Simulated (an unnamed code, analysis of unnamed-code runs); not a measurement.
## Si (Fd-3m):Cu_i (tetrahedral), thermodynamic levels from a 64-atom cell

Aim: at which Fermi levels does Cu_i (tetrahedral) in Si (Fd-3m) change its charge? The model is a cell of 64 host atoms with 1 Cu put in.

Method: place-levels on r2SCAN runs: charge-transition levels and formation energies with image-charge correction and potential alignment at the atomic sites, in the unnamed code.

Experimental background.

For Si, diamond cubic (unstructured n-type silicon wafer, reference for black silicon, 300 K), “Enhanced near-infrared absorber: two-step fabricated structured black silicon and its device application” (2018, pmc:6179974) gives, by absorptance spectroscopy with Tauc analysis: band gap (indirect optical gap from Tauc plot of Kubelka-Munk function) 1.12 eV [Extrapolated Tauc tangent of Kubelka-Munk function at room temperature; phonon-assisted …].

## 1. Set-up

The cell holds 65 atoms: 64 Si and 1 Cu. Its edges and angles: a = 10.888 Å, b = 10.888 Å, c = 10.888 Å, α = 90.0°, β = 90.0°, γ = 90.0°. It derives from Si (space group Fd-3m). Nearest the centre at fractional (0.500, 0.500, 0.750): Cu65 at 0.00 Å, Si31 at 2.36 Å, Si46 at 2.36 Å, Si61 at 2.36 Å, Si16 at 2.36 Å, Si49 at 2.72 Å, Si27 at 2.72 Å, Si42 at 2.72 Å.

Known beforehand: the electronic dielectric constant, 13.23, and the static one, 13.23, computed on the host (DFPT, PBEsol, on the LDA cell), and a cell off the functional's own equilibrium shifts the ionic part.

The cell's shortest repeat is 10.9 Å.

## 2. Charge states

A transition level is the Fermi level at which two charge states cost the same, so each charge needs its own total energy, at its own relaxed structure.

Random displacements of about 0.05 Å break the site symmetry at the start, so that the relaxation can reach a distorted minimum if there is one. Forces are taken at the zone centre alone. The cell holds 1 electron fewer than the neutral one, with a uniform background that keeps it neutral on the whole.

The sampling was tested on the host first: at the k-points planned (1x1x1 Gamma-centred) its energy lies 0.102 eV an atom from the dense-mesh value, so the final energies take a denser sampling.

One state's input; the others differ in charge, spin, start and seed, and in occupations where the table says so.

qp1.relax_smeared/input.yaml

```yaml
crystal:
  lattice:
    - [10.88849286, 0.0, 0.0]
    - [0.0, 10.88849286, 0.0]
    - [0.0, 0.0, 10.88849286]
  atoms:
    - { symbol: Si, position: [0.0, 0.0, 0.0] }
    - { symbol: Si, position: [0.0, 0.25, 0.25] }
[... 5 atom lines left out ...]
    - { symbol: Si, position: [0.375, 0.375, 0.125] }
[... 5 atom lines left out ...]
    - { symbol: Si, position: [0.125, 0.375, 0.875] }
    - { symbol: Si, position: [0.375, 0.125, 0.875] }
    - { symbol: Si, position: [0.375, 0.375, 0.625] }
[... 10 atom lines left out ...]
    - { symbol: Si, position: [0.25, 0.5, 0.75] }
[... 1 atom line left out ...]
    - { symbol: Si, position: [0.125, 0.625, 0.625] }
[... 1 atom line left out ...]
    - { symbol: Si, position: [0.375, 0.625, 0.875] }
[... 10 atom lines left out ...]
    - { symbol: Si, position: [0.5, 0.25, 0.75] }
[... 2 atom lines left out ...]
    - { symbol: Si, position: [0.625, 0.125, 0.625] }
    - { symbol: Si, position: [0.625, 0.375, 0.875] }
[... 1 atom line left out ...]
    - { symbol: Si, position: [0.875, 0.375, 0.625] }
    - { symbol: Si, position: [0.5, 0.5, 0.0] }
[... 3 atom lines left out ...]
    - { symbol: Si, position: [0.625, 0.625, 0.125] }
[... 3 atom lines left out ...]
    - { symbol: Si, position: [0.5, 0.5, 0.5] }
    - { symbol: Si, position: [0.5, 0.75, 0.75] }
    - { symbol: Si, position: [0.75, 0.5, 0.75] }
[... 1 atom line left out ...]
    - { symbol: Si, position: [0.625, 0.625, 0.625] }
    - { symbol: Si, position: [0.625, 0.875, 0.875] }
    - { symbol: Si, position: [0.875, 0.625, 0.875] }
[... 1 atom line left out ...]
    - { symbol: Cu, position: [0.5, 0.5, 0.750332] }
  host:
    repeats: [2, 2, 2]
    atoms:
      - { symbol: Si, position: [0.0, 0.0, 0.0] }
      - { symbol: Si, position: [0.0, 0.5, 0.5] }
      # ... 6 more atoms of the perfect host
total_charge: 1
basis:
  ecutwfc: 500
  xc_grid: 2
hamiltonian:
  xc: r2scan
kpoints:
  mp_grid: { grid: [1, 1, 1] }
scf:
  occupations: { method: fermi_dirac, width: 0.01 }
  max_iter: 80
output:
  forces: true
  charged_corrections:
    epsilon: 13.23
    static_epsilon: 13.23
    defect_position: [0.5, 0.5, 0.750332]
relax:
  f_tol: 0.01
  max_steps: 80
  random_displacement: { amplitude: 0.05, seed: 1016 }
checkpoint:
  write: "../qp1.relax_smeared.run"
  compress: false
  write_wavefunctions: true
  write_every: 100000
```

On the command line:

```bash
dft run input.yaml --threads 4 --pin off --max-ram 8478MiB --backend cpu --events-out ev --progress --plain --runs-dir out
```

The relaxed structure is kept and the sampling changed to a 2×2×2 shifted mesh.

The run of this state that the levels use, under r2SCAN:

qp1.point/input.yaml

```yaml
crystal:
  checkpoint: "../qp1.relax_smeared.run"
  host: checkpoint
total_charge: 1
basis:
  ecutwfc: 500
  xc_grid: 2
hamiltonian:
  xc: r2scan
kpoints:
  mp_grid: { grid: [2, 2, 2], shift: [0.5, 0.5, 0.5] }
scf:
  occupations: { method: fermi_dirac, width: 0.01 }
  max_iter: 80
output:
  forces: true
  eigenvalues: true
  charged_corrections:
    epsilon: 13.23
    static_epsilon: 13.23
    defect_position: [0.5, 0.5, 0.750332]
  eigenstates: { localisation: true }
  populations: true
  band_densities: [{ bands: [v1, v1] }, { bands: [c1, c1] }]
  write_density: true
  write_potential: true
  volumetric_format: npy
checkpoint:
  read: "../qp1.relax_smeared.run"
  write: "../qp1.point.run"
  compress: false
  write_wavefunctions: false
  write_every: 100000
```

Relaxations under r2SCAN at the zone centre alone; times on 4 threads of Arm Neoverse V2, shared host:

| charge | moment (μB) | occupations | outcome | steps | largest displacement against the far atoms (Å) | time |
| --- | --- | --- | --- | --- | --- | --- |
| 0 | 1 | fermi-dirac | converged | 5 | 0.05 | 2.8 min |
| +1 | 0 | fermi-dirac | converged | 4 | 0.07 | 67 s |
| +1 | 2 | fermi-dirac | converged | 10 | 0.08 | 5.2 min |

Single points under r2SCAN at a 2×2×2 shifted mesh; times on 4 threads of Arm Neoverse V2, shared host:

| charge | moment (μB) | occupations | outcome | time |
| --- | --- | --- | --- | --- |
| 0 | 1 | fermi-dirac | converged | 5.7 min |
| +1 | 0 | fermi-dirac | converged | 2.4 min |
| +1 | 2 | fermi-dirac | converged | 6.3 min |

Distances (Å) from Cu65 to the nearest atoms after relaxation with r2SCAN:

| charge | moment (μB) | 1. | 2. | 3. | 4. | 5. | 6. |
| --- | --- | --- | --- | --- | --- | --- | --- |
| 0 | 1 | Si 2.41 | Si 2.41 | Si 2.41 | Si 2.41 | Si 2.74 | Si 2.74 |
| +1 | 0 | Si 2.42 | Si 2.42 | Si 2.42 | Si 2.42 | Si 2.73 | Si 2.74 |
| +1 | 2 | Si 2.37 | Si 2.42 | Si 2.42 | Si 2.43 | Si 2.70 | Si 2.70 |

## 3. place-levels, r2SCAN

A charged cell interacts with its images and the background, and its potential has another zero than the host's. place-levels removes the first by a point-charge model, screened by the static dielectric constant since the ions have relaxed around the charge, and the second by comparing potentials at atoms far from the defect.

The host is a run of the defect-free crystal in the same cutoffs, grids and k-points, so that basis and sampling errors cancel in part in the differences. The host is run in a cell of 8 atoms on a matching mesh. Its band edges are searched through the zone by a band path, so the gap is smaller than, or equal to, that on the mesh. Chemical potentials are energies per atom of Cu (fcc), run with the same functional and cutoff.

levels.point.yaml

```yaml
host:
  run: host.point.run
states: [q0_M1.point.run, qp1.point.run, qp1_M2.point.run]
geometry_from:
  q0_M1.point.run: q0_M1.relax_smeared.run
  qp1.point.run: qp1.relax_smeared.run
  qp1_M2.point.run: qp1_M2.relax_smeared.run
chemical_potentials:
  Cu:
    energy: -6631.237809
    dataset: "<sha256 of the dataset>"
epsilon: 13.23
static_epsilon: 13.23
vertical:
  - { from: qp1.point.run, to: qp1.point_neutral.run }
  - { from: qp1_M2.point.run, to: qp1_M2.point_neutral.run }
```

On the command line:

```bash
dft place-levels levels.point.yaml -- --threads 4 --pin off --max-ram 8478MiB
```

Numbers of over 12 decimals in the logs are rounded to 6 here.

Log:

```text
[... repeated set-up lines and file paths are left out, and long positions are rounded to six places ...]
(+1/0) 0.653 eV above the valence edge, 0.117 eV under the conduction edge
formation energy of charge +1: +1.135 eV with the Fermi level at the valence edge
formation energy of charge 0: +1.788 eV with the Fermi level at the valence edge
vertical +1 to 0: no energy, since no alignment is typed
  the change from vertical[0].from (qp1.point.run) to vertical[0].to (qp1.point_neutral.run): by its potential at epsilon 13.23 it stands at 0.500 0.499 0.750, with an rms radius of about 5.2 Å (3.0 3.0 3.0 Å across the planes of the cell's vectors); [...]
vertical +1 to 0: no energy, since no alignment is typed
  the change from vertical[1].from (qp1_M2.point.run) to vertical[1].to (qp1_M2.point_neutral.run): by its potential at epsilon 13.23 it is spread over the cell along a vector, with an rms radius of about 9.1 Å (5.3 5.3 5.3 Å across the planes of the cell's [...]
  edges by r2scan, gap 0.770 eV; the host is sampled to repeats of 30.80 Å
  the defect's cells are sampled to repeats of 30.80 Å, like sampling
  charge +1: -47536.3777 eV with its correction of +0.320 eV, at epsilon 13.23, aligned at sites: +0.1783 eV, mean over 34 atomic sites at or beyond 5.44 Å from the defect at [0.5000, 0.5000, 0.7503], with +0.000000 for the charge's moments and without [...]
  charge 0: +0.000 eV for its dipole among its images, +0.000 omitted
  charge +1: states[2] (qp1_M2.point.run) stands 1.026 eV higher, with a moment of 2.00 μB against 0.00
  states[2] (qp1_M2.point.run): levels filled in part (TS 0.006 eV): its energy is of no whole electron's
  of states[1] (qp1.point.run): it parts from the run at its places by a charge that spreads by about 3 Å along one vector (1.9 Å or more is wide), by its potential at epsilon 13.23, taken for that of held ions (one typed too small widens it), where the cell [...]
  of states[0] (q0_M1.point.run): stability_check_not_made
  of states[2] (qp1_M2.point.run): it parts from the run at its places by a charge that spreads by about 5.3 Å along one vector (1.9 Å or more is wide), by its potential at epsilon 13.23, taken for that of held ions (one typed too small widens it), where the [...]
  of vertical[0].from (qp1.point.run): it parts from the run at its places by a charge that spreads by about 3 Å along one vector (1.9 Å or more is wide), by its potential at epsilon 13.23, taken for that of held ions (one typed too small widens it), where [...]
  of vertical[0].to (qp1.point_neutral.run): stability_check_not_made
  vertical[1].from (qp1_M2.point.run): levels filled in part (TS 0.006 eV): its energy is of no whole electron's
  of vertical[1].from (qp1_M2.point.run): its moments are held at its close (magnetization.spin_locking), by a field of 0.531 eV a Bohr magneton, and its energy and levels are of the state that this holds: a run that lets them go can end lower; [...]
  of vertical[1].to (qp1_M2.point_neutral.run): stability_check_not_made
```

It took 0.37 s on 4 threads of Arm Neoverse V2, shared host.

Levels between the charges placed, in eV above the valence top:

|  | gap (eV) | (+1/0) |
| --- | --- | --- |
| r2SCAN | 0.77 | 0.65 |

Corrections by state:

| charge | moment (μB) | image terms and alignment (eV) | band filling (eV) | ε used | over the lowest of its charge, as the program ranks them, band filling apart (eV) |
| --- | --- | --- | --- | --- | --- |
| +1 | 0.0 | 0.320 | - | 13.23 | 0.000 |
| 0 | 1.0 | 0.000 | - | - | 0.000 |
| +1 | 2.0 | 0.276 | - | 13.23 | 1.026 |

The charged structures listed were also run neutral, and place-levels reads from each pair, by the potential or the spins, how wide the charge is by which they differ; that can be the carrier of either run.

| charge | rms radius (Å) | spread where it is widest against the cell (Å) | wide from (Å) | reading |
| --- | --- | --- | --- | --- |
| +1 | 5.2 | 3.00 | 1.89 | wide |

The neutral runs of these pairs need not share the spin of the lowest neutral state, and very wide values only mean spread over the cell.

From the program's caveats on the states, each cut to its opening words:

- charge +1: it parts from the run at its places by a charge that spreads by about 3 Å along one vector (1.9 Å or more is wide), by its potential at epsilon 13.23, taken [...]
- charge 0 (1 μB), +1 (2 μB): flagged: stability check not made
- charge +1 (2 μB): it parts from the run at its places by a charge that spreads by about 5.3 Å along one vector (1.9 Å or more is wide), by its potential at epsilon 13.23, taken [...]
- charge +1 (2 μB): its moments are held at its close (magnetization.spin_locking), by a field of 0.531 eV a Bohr magneton, and its energy and levels are of the state that this [...]

Chemical potentials of the elements' reference phases, run alike. Formation energies (elemental references), with the Fermi level at the valence top and at the conduction bottom (gap 0.77 eV):

| charge | at valence top (eV) | at conduction bottom (eV) | correction included (eV) |
| --- | --- | --- | --- |
| +1 | 1.13 | 1.90 | 0.32 |
| 0 | 1.79 | 1.79 | 0.00 |

| Fermi level (eV) | lowest formation energy (eV) |
| --- | --- |
| 0.00 | 1.13 |
| 0.07 | 1.20 |
| 0.14 | 1.27 |
| 0.21 | 1.34 |
| 0.28 | 1.41 |
| 0.35 | 1.48 |
| 0.42 | 1.56 |
| 0.49 | 1.63 |
| 0.56 | 1.70 |
| 0.63 | 1.77 |
| 0.70 | 1.79 |
| 0.77 | 1.79 |

## 4. What a wrong or other choice does

The levels are placed again with one choice changed, to see how much they rest on it.

levels.try0.yaml is levels.point.yaml with these lines changed:

```diff
-epsilon: 13.23
-static_epsilon: 13.23
+epsilon: 500.0
+static_epsilon: 500.0
```

On the command line:

```bash
dft place-levels levels.try0.yaml -- --threads 4 --pin off --max-ram 8478MiB
```

Log:

```text
(+1/0) 0.743 eV above the valence edge, 0.028 eV under the conduction edge
formation energy of charge +1: +1.045 eV with the Fermi level at the valence edge
formation energy of charge 0: +1.788 eV with the Fermi level at the valence edge
vertical +1 to 0: no energy, since no alignment is typed
vertical +1 to 0: no energy, since no alignment is typed
  edges by r2scan, gap 0.770 eV; the host is sampled to repeats of 30.80 Å
[... the lines on each state left out ...]
```

Wall time 0.41 s (4 threads of Arm Neoverse V2, shared host).

The change: a very large dielectric constant, which removes the point-charge term and changes the alignment.

Levels in eV above the valence top; the changed ones are not the defect's:

|  | gap (eV) | (+1/0) |
| --- | --- | --- |
| changed | 0.77 | 0.74 |
| as set up | 0.77 | 0.65 |

The largest shift is 0.09 eV.

## 5. A changed set-up

In this try the input is made faulty on purpose, to show what that does.

Another version of the file is tried.

levels.try1.yaml is levels.point.yaml with these lines changed:

```diff
-states: [q0_M1.point.run, qp1.point.run, qp1_M2.point.run]
+states: [q0_M1.relax_smeared.run, qp1.point.run, qp1_M2.point.run]
-  q0_M1.point.run: q0_M1.relax_smeared.run
```

On the command line:

```bash
dft place-levels levels.try1.yaml -- --threads 4 --pin off --max-ram 8478MiB
```

Log:

```text
Error: states: the states of charge +0 and +1 were not made alike: the mesh or its shifts (kpoints.further_shifts)
```

Wall time 0.34 s (4 threads of Arm Neoverse V2, shared host).

The change: a state from another k-mesh.

No levels were formed: the file was rejected.

## 6. Summary of results

```
gap of the host                                                             : 0.77 eV (r2SCAN)
level (plus 1/0)                                                            : 0.65 eV above the valence top
lowest of the charges placed, just above the valence top (0.02 eV)          : +1
lowest of the charges placed, just below the conduction bottom (0.02 eV)    : 0
lowest formation energy at mid-gap of the charges run, elemental references : 1.52 eV
```

Of the charges placed (0 and +1), the lowest changes at 0.65 eV (+1/0) above the valence top, in a gap of 0.77 eV. (+1/0) lies nearer to a band edge than the share of the finite-size correction in it (0.32 eV), and that correction holds for a localised charge alone. (+1/0) lies 0.12 eV from a band edge, less than the doubt on such levels. Charges above +1 and below 0 were not placed, so these runs say nothing of levels that involve them. States placed: +1 at 0 μB and 2 μB; 0 at 1 μB. Other spin states or structures, where not listed, weren't placed. Cu is taken at its element; compounds, which aren't counted here, bound the chemical potentials and would shift these formation energies. Keep in mind: r2SCAN makes the gap too small and tends to spread out bound carriers; force components of up to 0.11 eV/Å remain in a run at the final settings.

Computed beside measured:

| quantity | measured | r2SCAN |
| --- | --- | --- |
| band gap (least gap of the host) (eV) | 1.12 | 0.77 (-0.35 eV) |

Measured values from pmc:6179974 (2018).

**Verdict.** The band gap is off by -0.35 eV: fair agreement. Local and semilocal functionals usually give gaps below the measured ones. An optical gap can lie under the band gap by the exciton's binding. Zero-point and thermal motion shift the measured gap.

[Logs are printed without paths, hosts, clocks, repeated set-up lines and the standing remarks that a program may print on its own settings, such as how far it seeks lower states.]

[Hosts, paths, dates, database ids (printed as entryN), source tags and the programs' standing remarks are cut or masked in the printed files.]

[Where a table of states has a column of steps, it counts the stored structures, which are thinned; the runs took as many ionic steps or more.]

[A defect's name tells the site on which it was built; relaxed atoms can leave that site.]

[For some hosts the program warned that the k-mesh of the response run may be too coarse for force constants and the static dielectric constant; such warnings are not shown here.]
